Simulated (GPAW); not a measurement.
# TiB2: plasmons and their dispersion

What would EELS show for TiB2 at finite q?

Calculated with GPAW 26.7.0; DFT, PBE, plane-wave PAW (GPAW data sets), scalar-relativistic, RPA, finite momentum transfer.

Report form: the programs' logs are mostly left out.

### Step 1. Starting point

Symmetry: P6/mmm, No. 191, hexagonal system. Conventional cell: a = 3.029 Å, b = 3.029 Å, c = 3.228 Å, α = 90.00°, β = 90.00°, γ = 120.00°. Nearest to Ti lie 12 B at 2.38 Å. Nearest to B lie 3 B at 1.75 Å and 6 Ti at 2.38 Å. Farther neighbours are not listed.

Coordinates:

```cif
data_structure
_symmetry_space_group_name_H-M 'P 1'
_symmetry_Int_Tables_number 1
_cell_length_a 3.0292
_cell_length_b 3.0292
_cell_length_c 3.2284
_cell_angle_alpha 90.000
_cell_angle_beta 90.000
_cell_angle_gamma 120.000
_cell_volume 25.66
loop_
_atom_site_label
_atom_site_type_symbol
_atom_site_fract_x
_atom_site_fract_y
_atom_site_fract_z
_atom_site_occupancy
Ti1 Ti 0.00000 0.00000 0.00000 1
B2 B 0.66667 0.33333 0.50000 1
B3 B 0.33333 0.66667 0.50000 1
```

### Step 2. Ground state

First the ground state: is it a metal or has it a gap?

This step: DFT, PBE, plane-wave PAW (GPAW data sets), scalar-relativistic, ground state (GPAW 26.7.0).

Input file gs.py:

```python
from ase import Atoms
from ase.dft.bandgap import bandgap
from gpaw import GPAW, PW, FermiDirac

atoms = Atoms(['Ti', 'B', 'B'],
              cell=[[3.029200000000, 0.000000000000, 0.000000000000],
                    [-1.514600000000, 2.623364153100, 0.000000000000],
                    [0.000000000000, 0.000000000000, 3.228400000000]],
              scaled_positions=[[0.000000000000, 0.000000000000, 0.000000000000],
                                [0.666666666700, 0.333333333300, 0.500000000000],
                                [0.333333333300, 0.666666666700, 0.500000000000]],
              pbc=[True, True, True])
atoms.calc = GPAW(mode=PW(500), xc='PBE', kpts={'size': (9, 9, 7), 'gamma': True},
                  occupations=FermiDirac(0.05), maxiter=150, txt='gs.txt')
print('energy (eV)', atoms.get_potential_energy())
print('Fermi level (eV)', atoms.calc.get_fermi_level())
print('valence electrons', atoms.calc.get_number_of_electrons())
print('gap (eV)', bandgap(atoms.calc, output=None)[0])
print('direct gap (eV)', bandgap(atoms.calc, direct=True, output=None)[0])
atoms.calc.write('gs.gpw')
```

Started as:

```bash
> OMP_NUM_THREADS=1 python gs.py
```

It took 16 s on 1 thread of Arm Neoverse N1, shared host; peak memory 0.14 GiB.

This step gave:

```
energy       : -23.20 eV
Fermi energy : 11.51 eV
electrons    : 18
```

There are states at the Fermi level within the smearing, so the occupations stay smeared.

### Step 3. Bands for the response

The response needs many more empty bands than the density does.

This step: DFT, PBE, plane-wave PAW (GPAW data sets), scalar-relativistic, bands at fixed density (GPAW 26.7.0).

Input file nscf.py:

```python
from ase.dft.bandgap import bandgap
from gpaw import GPAW, FermiDirac

calc = GPAW('gs.gpw').fixed_density(kpts={'size': (18, 18, 13), 'gamma': True}, nbands=37, convergence={'bands': 31},
                                    occupations=FermiDirac(0.05), txt='nscf.txt')
print('gap (eV)', bandgap(calc, output=None)[0])
print('direct gap (eV)', bandgap(calc, direct=True, output=None)[0])
print('top band over the Fermi level (eV)', min(calc.get_eigenvalues(kpt=k)[30] for k in range(len(calc.get_ibz_k_points()))) - calc.get_fermi_level())
calc.write('full.gpw', mode='all')
```

Started as:

```bash
> OMP_NUM_THREADS=1 python nscf.py
```

It took 2.9 min on 1 thread; peak memory 0.28 GiB.

### Step 4. Loss at finite momentum

At finite momentum transfer the loss function −Im 1/ε shows plasmons and single-particle transitions.

This step: DFT, PBE, plane-wave PAW (GPAW data sets), scalar-relativistic, RPA, finite momentum transfer (GPAW 26.7.0).

Input file eels.py:

```python
import numpy as np
from gpaw.response.df import DielectricFunction

df = DielectricFunction('full.gpw', frequencies={'type': 'nonlinear', 'domega0': 0.03, 'omega2': 8},
                        ecut=50,
                        eta=0.15,
                        nbands=31,
                        txt='df.txt')
for i, q_c in enumerate([[0.0555555556, 0.0000000000, 0.0000000000], [0.1666666667, 0.0000000000, 0.0000000000], [0.2222222222, 0.0000000000, 0.0000000000], [0.2777777778, 0.0000000000, 0.0000000000], [0.3333333333, 0.0000000000, 0.0000000000], [0.4444444444, 0.0000000000, 0.0000000000]]):
    df.get_eels_spectrum(xc='RPA', q_c=np.array(q_c), filename=f'eels_{i}.csv')
```

Started as:

```bash
> OMP_NUM_THREADS=1 python eels.py
```

It took 5 min on 1 thread; peak memory 0.24 GiB.

Read-outs, printed or worked out from the files:

* centre of weight of the strongest loss peak in the window: 23.87 eV

The loss function −Im 1/ε(q,E) has structure finer than the step of the table below, so its rows give means over 2 eV, whole bins alone (the curve runs from 0 to 33.9 eV). Peaks (eV: height): q = 0.13 Å⁻¹ 23.7: 3.81; q = 0.40 Å⁻¹ 24.0: 3.45; q = 0.53 Å⁻¹ 24.3: 3.19; q = 0.67 Å⁻¹ 24.8: 2.79; q = 0.80 Å⁻¹ 25.3: 2.37.

The momentum lies along (0.87, 0.50, 0.00); shown as far as the bands summed reach, 34 eV; sum at mesh points, not converged in k. Loss function −Im 1/ε(q,E) against energy loss; means over each step:

| energy loss (eV) | q = 0.13 Å⁻¹ | q = 0.40 Å⁻¹ | q = 0.53 Å⁻¹ | q = 0.67 Å⁻¹ | q = 0.80 Å⁻¹ | q = 1.06 Å⁻¹ |
| --- | --- | --- | --- | --- | --- | --- |
| 2 | 0.0457 | 0.0304 | 0.0231 | 0.0182 | 0.0154 | 0.0114 |
| 4 | 0.101 | 0.0863 | 0.0747 | 0.0616 | 0.0513 | 0.0393 |
| 6 | 0.135 | 0.132 | 0.129 | 0.122 | 0.111 | 0.0881 |
| 8 | 0.138 | 0.149 | 0.154 | 0.158 | 0.155 | 0.148 |
| 10 | 0.181 | 0.207 | 0.223 | 0.231 | 0.235 | 0.227 |
| 12 | 0.170 | 0.195 | 0.220 | 0.249 | 0.280 | 0.327 |
| 14 | 0.231 | 0.231 | 0.231 | 0.239 | 0.254 | 0.288 |
| 16 | 0.344 | 0.359 | 0.364 | 0.363 | 0.366 | 0.370 |
| 18 | 0.592 | 0.580 | 0.567 | 0.544 | 0.504 | 0.422 |
| 20 | 1.11 | 0.972 | 0.882 | 0.796 | 0.734 | 0.611 |
| 22 | 2.20 | 1.88 | 1.64 | 1.43 | 1.23 | 0.922 |
| 24 | 3.41 | 3.16 | 2.88 | 2.45 | 2.09 | 1.56 |
| 26 | 1.96 | 2.10 | 2.20 | 2.20 | 2.09 | 1.53 |
| 28 | 1.03 | 1.14 | 1.25 | 1.41 | 1.54 | 1.50 |
| 30 | 0.538 | 0.604 | 0.657 | 0.787 | 0.900 | 1.11 |
| 32 | 0.254 | 0.292 | 0.336 | 0.408 | 0.495 | 0.742 |

### Step 5. Results

```yaml
centre_of_weight_of_the_strongest_loss_peak_in_the_window: 23.9 eV
```

**Reading.** At q = 0.13 Å⁻¹ the loss function has distinct maxima near 23.8 eV. Loss at finite momentum: the centre of weight of the main loss peak, taken over the points above half height, moves from 23.9 eV at q = 0.13 Å⁻¹ to 25.3 eV at 0.80 Å⁻¹. Heights and fine structure depend on the k-mesh and the broadening typed. The window ends at 34 eV, and stronger loss can lie above it. 

[Machine, clock and banner lines and Python warnings are left out of the logs.]

[Logs are printed without paths, hosts, clocks, repeated set-up lines and the standing remarks that a program may print on its own settings, such as how far it seeks lower states.]

[Hosts, paths, dates, database ids (printed as entryN), source tags and the programs' standing remarks are cut or masked in the printed files.]
